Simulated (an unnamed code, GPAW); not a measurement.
## MoS2: what the settings do to the optical spectrum

Settings are changed, step by step, from a base run on MoS2. The cell is first relaxed with the unnamed code.

Method: DFT, LDA, plane-wave PAW (GPAW data sets), scalar-relativistic, RPA, optical limit, in GPAW 26.7.0.

**1. The starting structure**

The cell holds 3 atoms: 1 Mo and 2 S. Cell: a = 3.169 Å, b = 3.169 Å, c = 30.061 Å, α = 90.0°, β = 90.0°, γ = 120.0°. It derives from MoS2. One layer cut from layered MoS2. Vacuum lies along c. The height across the vacuum is the one that the program set for its solve, not the one typed.

Coordinates:

```cif
data_structure
_symmetry_space_group_name_H-M 'P 1'
_symmetry_Int_Tables_number 1
_cell_length_a 3.1690
_cell_length_b 3.1690
_cell_length_c 30.0606
_cell_angle_alpha 90.000
_cell_angle_beta 90.000
_cell_angle_gamma 120.000
_cell_volume 261.44
loop_
_atom_site_label
_atom_site_type_symbol
_atom_site_fract_x
_atom_site_fract_y
_atom_site_fract_z
_atom_site_occupancy
Mo1 Mo 0.00000 0.00000 0.31820 1
S2 S 0.66667 0.33333 0.26613 1
S3 S 0.66667 0.33333 0.37026 1
```

**2. Relaxation**

The structure was built or cut out here, so it is relaxed before any spectrum is computed.

This step: DFT, LDA, plane-wave PAW, default files, scalar-relativistic, relaxation (unnamed code).

File input.yaml:

```yaml
crystal:
  lattice:
    - [3.169, 0.0, 0.0]
    - [-1.5845, 2.7444345, 0.0]
    - [0.0, 0.0, 19.130296]
  atoms:
    - { symbol: Mo, position: [0.0, 0.0, 0.5] }
    - { symbol: S, position: [0.66666667, 0.33333333, 0.41818485] }
    - { symbol: S, position: [0.66666667, 0.33333333, 0.58181515] }
  periodic: [true, true, false]
kpoints:
  mp_grid: { grid: [8, 8, 1] }
scf:
  occupations: { method: fermi_dirac, width: 0.05 }
hamiltonian:
  xc: lda
output:
  forces: true
  stress: true
  write_density: true
  write_potential: true
  elf: true
  volumetric_format: npy
relax:
  f_tol: 0.02
  max_steps: 50
  cell: {}
```

Command:

```bash
$ dft run input.yaml --threads 1 --pin off --max-ram 4096MiB --backend cpu --events-out ev --progress --plain --runs-dir out
```

Numbers of over 12 decimals in the logs are rounded to 6 here.

What it wrote:

```text
[...]
F+E_penalty+E_count = -6584.77724957 eV   max|allowed force component| = 1.013e-2 eV/Å   (the final SCF, on the basis selected at the relaxed cell)
  cell:  # Å, volume = 253.4188 Å³
    - [3.120006, 0.0, 0.0]
    - [-1.560003, 2.702004, 0.0]
    - [0.0, 0.0, 30.060592]
  atoms:
    - { symbol: Mo, position: [-2.4671622953265834e-17, -4.934324549294137e-17, 0.318196] }
    - { symbol: S, position: [0.666667, 0.333333, 0.266524] }
    - { symbol: S, position: [0.666667, 0.333333, 0.369868] }
[key lines of the parts left out:]
SCF converged after 7 iterations
Free energy (F): -6584.777250 eV
Fermi energy:    -5.222067 eV
P = ½ c Tr σ = -0.0248 N/m
```

Wall time 19 s (1 thread of Arm Neoverse V2, shared host); peak memory 0.38 GiB.

With the open boundary the program solves in a cell lengthened to 30.1 Å along the normal; volumes below are of that cell.

Relaxation path:

| step | energy less that of the first step (eV) | largest force component (eV/Å) | volume (Å³) |
| --- | --- | --- | --- |
| 1 | 0.0000 | 0.5581 | 261.44 |
| 2 | -0.0389 | 0.0789 | 252.58 |
| 3 | -0.0394 | 0.0102 | 253.42 |
| 4* | -0.0393 | 0.0101 | 253.42 |

Relaxation steps marked * repeat the geometry before them on a plane-wave basis chosen anew for their cell, so energy and pressure can jump there.

Forces are held to the 12 operations that the run works with; a distortion that breaks them can't arise in this run.

| cell as run | before | after | change |
| --- | --- | --- | --- |
| a (Å) | 3.169 | 3.120 | -1.5 % |
| b (Å) | 3.169 | 3.120 | -1.5 % |

The atoms that moved most (Å, along periodic axes as changes of fractional coordinates times the final cell, across vacuum about the mean position):

| atom | dx | dy | dz | length |
| --- | --- | --- | --- | --- |
| S3 | 0.000 | 0.000 | -0.012 | 0.012 |
| S2 | 0.000 | 0.000 | 0.012 | 0.012 |

The relaxed structure:

```
Mo S
1.0
     3.12001    0.00000    0.00000
    -1.56000    2.70200    0.00000
     0.00000    0.00000   30.06059
Mo S
1 2
Direct
  0.00000 0.00000 0.31820
  0.66667 0.33333 0.26652
  0.66667 0.33333 0.36987
```

The relaxation ends with a largest force component of 0.010 eV/Å.

**3. Ground state**

First the ground state: is it a metal or has it a gap?

This step: DFT, LDA, plane-wave PAW (GPAW data sets), scalar-relativistic, ground state (GPAW 26.7.0).

The cell differs from the one that the last finished run ended in (c 30.061 → 19.130 Å).

File gs.py:

```python
from ase import Atoms
from ase.dft.bandgap import bandgap
from gpaw import GPAW, PW, FermiDirac

atoms = Atoms(['Mo', 'S', 'S'],
              cell=[[3.12000556, 0.00000000, 0.00000000],
                    [-1.56000278, 2.70200407, 0.00000000],
                    [0.00000000, 0.00000000, 19.13029600]],
              scaled_positions=[[1.00000000, 1.00000000, 0.50000000],
                                [0.66666667, 0.33333333, 0.41880454],
                                [0.66666667, 0.33333333, 0.58119546]],
              pbc=[True, True, False])
atoms.calc = GPAW(mode=PW(500), xc='LDA', kpts={'size': (8, 8, 1), 'gamma': True},
                  occupations=FermiDirac(0.05), maxiter=150, txt='gs.txt')
print('energy (eV)', atoms.get_potential_energy())
print('Fermi level (eV)', atoms.calc.get_fermi_level())
print('valence electrons', atoms.calc.get_number_of_electrons())
print('gap (eV)', bandgap(atoms.calc, output=None)[0])
print('direct gap (eV)', bandgap(atoms.calc, direct=True, output=None)[0])
atoms.calc.write('gs.gpw')
```

Command:

```bash
$ OMP_NUM_THREADS=1 python gs.py
```

What it wrote:

```text
__  _  _
 | _ |_)|_||  |
 |__||  | ||/\| - 26.7.0

Versions:
  Python: 3.12.14
  ASE:    3.29.0
  Numpy:  2.5.5
  Scipy:  1.18.1
  Libxc:  7.0.0

Input parameters:
  mode=PW(ecut=500.0),
  kpts=MonkhorstPack(size=(8, 8, 1), gamma=True),
  maxiter=150,
  occupations=Occupations(name='fermi-dirac', width=0.05, fixmagmom=False),
  xc=XC(name='LDA')

Diagonalizing LCAO Hamiltonian
Converting LCAO to pw mode

       S
[...]
|         18 |         4.108 |     0.000 |
|         19 |         4.689 |     0.000 |

Gap: 2.136 eV
Transition (v -> c):
  (s=0, k=0, n=12, [0.00, 0.00, 0.00]) -> (s=0, k=16, n=13, [0.38, 0.38, 0.00])
Direct/indirect transitions are different
Direct gap: 2.162 eV
Transition at: (s=0, k=12, n=12, [0.25, 0.38, 0.00])
vacuum-level: 4.453  # V

--- standard output ---
energy (eV) -24.745273
Fermi level (eV) -0.775703
valence electrons 26.0
gap (eV) 2.136403
direct gap (eV) 2.162395
[key lines of the parts left out:]
Converged in 10 steps
Free energy:     -24.745273
dipole moment: (-2.212054, -12.233068, 0.000006)  # |e|*Ang
```

Read-outs, printed or worked out from the files:

| Item | Value |
| --- | --- |
| energy | -24.75 eV |
| Fermi energy | -0.7757 eV |
| gap on the k-mesh | 2.136 eV |
| direct gap on the mesh | 2.162 eV |
| electrons | 26 |

There is a gap, 2.14 eV on this mesh (points off the mesh can give less), so no carriers' term is needed.

**4. Bands for the response**

At the fixed density, many empty bands are solved on the mesh of the response, since the spectrum sums over them.

This step: DFT, LDA, plane-wave PAW (GPAW data sets), scalar-relativistic, bands at fixed density (GPAW 26.7.0).

File nscf.py:

```python
from ase.dft.bandgap import bandgap
from gpaw import GPAW, FermiDirac

calc = GPAW('gs.gpw').fixed_density(kpts={'size': (24, 24, 1), 'gamma': True}, nbands=51, convergence={'bands': 45},
                                    occupations=FermiDirac(0.001), txt='nscf.txt')
print('gap (eV)', bandgap(calc, output=None)[0])
print('direct gap (eV)', bandgap(calc, direct=True, output=None)[0])
print('top band over the Fermi level (eV)', min(calc.get_eigenvalues(kpt=k)[44] for k in range(len(calc.get_ibz_k_points()))) - calc.get_fermi_level())
calc.write('full.gpw', mode='all')
```

Command:

```bash
$ OMP_NUM_THREADS=1 python nscf.py
```

What it wrote:

```text
Diagonalizing LCAO Hamiltonian
Converting LCAO to pw mode
convergence criteria:
- Maximum integral of absolute [eigenst]ate change: 4e-08 eV^2 / valence electron
maximum number of iterations: 150

SCF iterations
|iter     |      energy | eigst |  dens |
|iter:   1||             | +3.43 |       |
|iter:   2||             | +2.08 |       |
|iter:   3||             | +1.19 |       |
[...]
|iter:  14||             | -6.70 |       |
|iter:  15||             | -7.07 |       |
|iter:  16||             | -7.45c|       |
SCF steps: 16
  __  _  _
 | _ |_)|_||  |
 |__||  | ||/\| - 26.7.0

Versions:
  Python: 3.12.14
  ASE:    3.29.0
  Numpy:  2.5.5
  Scipy:  1.18.1
  Libxc:  7.0.0

Input parameters:
  mode=PW(ecut=500.0),
  convergence={'bands': 45},
  gpts=array([ 18,  18, 100]),
  kpts=MonkhorstPack(size=(24, 24, 1), gamma=True),
  maxiter=150,
  nbands=51,
  occupations=Occupations(name='fermi-dirac', width=0.001, fixmagmom=False),
  parallel={},
  xc=XC(name='LDA')

--- standard output ---
gap (eV) 1.846895
direct gap (eV) 1.846895
top band over the Fermi level (eV) 17.633736
```

Read-outs, printed or worked out from the files:

```
gap on the k-mesh      : 1.847 eV
direct gap on the mesh : 1.847 eV
```

**5. Dielectric function, RPA**

Local fields let the induced charge screen the field inside the cell, which as a rule lowers ε, most along directions where the density is uneven.

This step: DFT, LDA, plane-wave PAW (GPAW data sets), scalar-relativistic, RPA, optical limit (GPAW 26.7.0).

File df.py:

```python
from gpaw.response.df import DielectricFunction

df = DielectricFunction('full.gpw', frequencies={'type': 'nonlinear', 'domega0': 0.03, 'omega2': 8},
                        ecut=80,
                        eta=0.1,
                        nbands=45,
                        truncation='2D',
                        txt='df.txt')
for direction in ['x', 'z']:
    df.get_polarizability(xc='RPA', direction=direction, filename=f'df_{direction}.csv')
```

Command:

```bash
$ OMP_NUM_THREADS=1 python df.py
```

What it wrote:

```text
Using integrator: PointIntegrator
NonLinearFrequencyDescriptor(from 0.000 to 86.247 eV, 527 points)
Nonperiodic BCs:  [False False  True]
Using integrator: PointIntegrator
NonLinearFrequencyDescriptor(from 0.000 to 86.247 eV, 527 points)
Nonperiodic BCs:  [False False  True]

Calculating chi0 body with:
    Ground state adapter containing:
    Number of spins: 1
    Number of kpoints: 576
    Number of irreducible kpoints: 157
    Number of completely occupied states: 13
    Number of partially occupied states: 13

    Linear response parametrization:
    q_c: [0.0, 0.0, 0.0]
[...]
Calculating chi0 optical extensions with:
    Ground state adapter containing:
    Number of spins: 1
    Number of kpoints: 576
    Number of irreducible kpoints: 157
    Number of completely occupied states: 13
    Number of partially occupied states: 13

    Linear response parametrization:
    Number of frequency points: 527
    Planewave cutoff: 80.0
    Number of bands: 45
    Number of planewaves: 255
    Broadening (eta): 0.1
Integrating chi0 head and wings.

Symmetries of q_c:
    Direct symmetries (Uq -> q): 4
    Indirect symmetries (TUq -> q): 4
In total 8 allowed symmetries.

157 groups of equivalent kpoints. 72.743056% reduction.

Integral kind: spectral function wings
```

This step gave:

* static polarisability along x: 5.945 Å
* strongest absorbance peak: 3.228 eV
* peak absorbance: 19.18 %

The absorbance of the free sheet, E ∥ x has structure finer than the step of the table below, so its rows give means over 0.5 eV, whole bins alone (the curve runs from 0 to 17.6 eV). Peaks (eV: height): 3.22: 19.2, 4.38: 17.3, 6.49: 14.0, 10.88: 14.6.

Values under the direct gap are tails of Lorentzian lines. Absorbance of the free sheet, E ∥ x against photon energy; means over each step:

| photon energy (eV) | absorbance of the free sheet, E ∥ x (%) |
| --- | --- |
| 0.5 | 0.0176 |
| 1.0 | 0.0832 |
| 1.5 | 0.354 |
| 2.0 | 2.41 |
| 2.5 | 6.06 |
| 3.0 | 17.6 |
| 3.5 | 18.0 |
| 4.0 | 14.6 |
| 4.5 | 15.6 |
| 5.0 | 13.6 |
| 5.5 | 11.4 |
| 6.0 | 12.1 |
| 6.5 | 12.9 |
| 7.0 | 10.7 |
| 7.5 | 7.60 |
| 8.0 | 7.76 |
| 8.5 | 6.01 |
| 9.0 | 7.76 |
| 9.5 | 7.97 |
| 10.0 | 8.59 |
| 10.5 | 12.3 |
| 11.0 | 14.0 |
| 11.5 | 11.1 |
| 12.0 | 9.80 |
| 12.5 | 9.33 |
| 13.0 | 7.67 |
| 13.5 | 8.17 |
| 14.0 | 7.90 |
| 14.5 | 6.71 |
| 15.0 | 6.25 |
| 15.5 | 5.98 |
| 16.0 | 5.38 |
| 16.5 | 4.62 |
| 17.0 | 3.60 |

**6. Broadening, 0.5 eV**

Only the lines' width or shape changes, not the transitions.

Changes to df.py since step 5:

```diff
@@ -4,3 +4,3 @@
                         ecut=80,
-                        eta=0.1,
+                        eta=0.5,
                         nbands=45,
@@ -8,3 +8,3 @@
                         txt='df.txt')
-for direction in ['x', 'z']:
+for direction in ['x']:
     df.get_polarizability(xc='RPA', direction=direction, filename=f'df_{direction}.csv')
```

Command:

```bash
$ OMP_NUM_THREADS=1 python df.py
```

What it wrote:

```text
Using integrator: PointIntegrator
NonLinearFrequencyDescriptor(from 0.000 to 86.247 eV, 527 points)
Nonperiodic BCs:  [False False  True]
Using integrator: PointIntegrator
NonLinearFrequencyDescriptor(from 0.000 to 86.247 eV, 527 points)
Nonperiodic BCs:  [False False  True]

Calculating chi0 body with:
    Ground state adapter containing:
    Number of spins: 1
    Number of kpoints: 576
    Number of irreducible kpoints: 157
    Number of completely occupied states: 13
    Number of partially occupied states: 13

    Linear response parametrization:
    q_c: [0.0, 0.0, 0.0]
[...]
Calculating chi0 optical extensions with:
    Ground state adapter containing:
    Number of spins: 1
    Number of kpoints: 576
    Number of irreducible kpoints: 157
    Number of completely occupied states: 13
    Number of partially occupied states: 13

    Linear response parametrization:
    Number of frequency points: 527
    Planewave cutoff: 80.0
    Number of bands: 45
    Number of planewaves: 255
    Broadening (eta): 0.5
Integrating chi0 head and wings.

Symmetries of q_c:
    Direct symmetries (Uq -> q): 4
    Indirect symmetries (TUq -> q): 4
In total 8 allowed symmetries.

157 groups of equivalent kpoints. 72.743056% reduction.

Integral kind: spectral function wings
```

Read-outs, printed or worked out from the files:

| Quantity | Value |
| --- | --- |
| static polarisability along x | 5.836 Å |
| strongest absorbance peak | 3.590 eV |
| peak absorbance | 14.40 % |

The absorbance of the free sheet has structure finer than the step of the table below, so its rows give means over 0.5 eV, whole bins alone (the curve runs from 0 to 17.6 eV). Peaks (eV: height): base run 3.22: 19.2, 4.38: 17.3, 6.49: 14.0, 10.88: 14.6; broadening, 0.5 eV 3.59: 14.4, 10.95: 11.8.

The runs together. The absorbance of the free sheet by photon energy; means over each step:

| photon energy (eV) | base run (%) | broadening, 0.5 eV (%) |
| --- | --- | --- |
| 0.5 | 0.0176 | 0.0824 |
| 1.0 | 0.0832 | 0.371 |
| 1.5 | 0.354 | 1.15 |
| 2.0 | 2.41 | 3.07 |
| 2.5 | 6.06 | 6.86 |
| 3.0 | 17.6 | 12.1 |
| 3.5 | 18.0 | 14.3 |
| 4.0 | 14.6 | 14.0 |
| 4.5 | 15.6 | 13.7 |
| 5.0 | 13.6 | 12.9 |
| 5.5 | 11.4 | 12.0 |
| 6.0 | 12.1 | 11.8 |
| 6.5 | 12.9 | 11.6 |
| 7.0 | 10.7 | 10.5 |
| 7.5 | 7.60 | 9.02 |
| 8.0 | 7.76 | 8.25 |
| 8.5 | 6.01 | 7.74 |
| 9.0 | 7.76 | 8.04 |
| 9.5 | 7.97 | 8.54 |
| 10.0 | 8.59 | 9.37 |
| 10.5 | 12.3 | 10.9 |
| 11.0 | 14.0 | 11.7 |
| 11.5 | 11.1 | 10.8 |
| 12.0 | 9.80 | 9.90 |
| 12.5 | 9.33 | 9.19 |
| 13.0 | 7.67 | 8.40 |
| 13.5 | 8.17 | 8.07 |
| 14.0 | 7.90 | 7.70 |
| 14.5 | 6.71 | 7.07 |
| 15.0 | 6.25 | 6.55 |
| 15.5 | 5.98 | 6.11 |
| 16.0 | 5.38 | 5.62 |
| 16.5 | 4.62 | 5.04 |
| 17.0 | 3.60 | 4.56 |

The static polarisability goes from 5.94 to 5.84 Å and the strongest peak goes from 3.23 to 3.59 eV.

**7. Fewer bands**

The geometry of step 5 again, with the band count changed.

How many empty bands does the window need?

Changes to df.py since step 6:

```diff
@@ -4,4 +4,4 @@
                         ecut=80,
-                        eta=0.5,
-                        nbands=45,
+                        eta=0.1,
+                        nbands=23,
                         truncation='2D',
```

Command:

```bash
$ OMP_NUM_THREADS=1 python df.py
```

What it wrote:

```text
Using integrator: PointIntegrator
NonLinearFrequencyDescriptor(from 0.000 to 72.933 eV, 510 points)
Nonperiodic BCs:  [False False  True]
Using integrator: PointIntegrator
NonLinearFrequencyDescriptor(from 0.000 to 72.933 eV, 510 points)
Nonperiodic BCs:  [False False  True]

Calculating chi0 body with:
    Ground state adapter containing:
    Number of spins: 1
    Number of kpoints: 576
    Number of irreducible kpoints: 157
    Number of completely occupied states: 13
    Number of partially occupied states: 13

    Linear response parametrization:
    q_c: [0.0, 0.0, 0.0]
[...]
Calculating chi0 optical extensions with:
    Ground state adapter containing:
    Number of spins: 1
    Number of kpoints: 576
    Number of irreducible kpoints: 157
    Number of completely occupied states: 13
    Number of partially occupied states: 13

    Linear response parametrization:
    Number of frequency points: 510
    Planewave cutoff: 80.0
    Number of bands: 23
    Number of planewaves: 255
    Broadening (eta): 0.1
Integrating chi0 head and wings.

Symmetries of q_c:
    Direct symmetries (Uq -> q): 4
    Indirect symmetries (TUq -> q): 4
In total 8 allowed symmetries.

157 groups of equivalent kpoints. 72.743056% reduction.

Integral kind: spectral function wings
```

This step gave:

```
static polarisability along x : 5.774 Å
strongest absorbance peak     : 3.233 eV
peak absorbance               : 19.24 %
```

The runs together. The absorbance of the free sheet by photon energy; read off at these points:

| photon energy (eV) | base run (%) | fewer bands (%) |
| --- | --- | --- |
| 0.00 | 0 | 0 |
| 0.50 | 0.0159 | 0.0157 |
| 1.00 | 0.0782 | 0.0774 |
| 1.50 | 0.296 | 0.293 |
| 2.00 | 2.85 | 2.81 |
| 2.50 | 4.83 | 4.75 |
| 3.00 | 18.8 | 18.8 |
| 3.22 | 19.2 | 19.2 |
| 3.50 | 18.4 | 18.5 |
| 4.00 | 15.5 | 15.5 |
| 4.38 | 17.3 | 17.3 |
| 4.50 | 15.9 | 15.9 |
| 5.00 | 12.8 | 12.8 |
| 5.50 | 11.4 | 11.5 |
| 6.00 | 12.3 | - |
| 6.50 | 14.0 | - |
| 7.00 | 10.6 | - |
| 7.50 | 6.76 | - |
| 8.00 | 7.36 | - |
| 8.50 | 5.27 | - |
| 9.00 | 7.96 | - |
| 9.50 | 8.32 | - |
| 10.00 | 8.14 | - |
| 10.50 | 12.2 | - |
| 10.88 | 14.6 | - |
| 11.00 | 14.2 | - |
| 11.50 | 11.2 | - |
| 12.00 | 9.81 | - |
| 12.26 | 10.6 | - |
| 12.50 | 9.35 | - |
| 13.00 | 7.79 | - |
| 13.50 | 8.48 | - |
| 14.00 | 8.03 | - |
| 14.50 | 6.60 | - |
| 15.00 | 6.11 | - |
| 15.50 | 5.89 | - |
| 16.00 | 5.17 | - |
| 16.50 | 4.52 | - |
| 17.00 | 3.53 | - |
| 17.50 | 4.21 | - |

The static polarisability goes from 5.94 to 5.77 Å and the strongest peak stays at 3.23 eV.

(Continued in part 2 of 2.)

[Machine, clock and banner lines and Python warnings are left out of the logs.]

[Logs are printed without paths, hosts, clocks, repeated set-up lines and the standing remarks that a program may print on its own settings, such as how far it seeks lower states.]

[Hosts, paths, dates, database ids (printed as entryN), source tags and the programs' standing remarks are cut or masked in the printed files.]
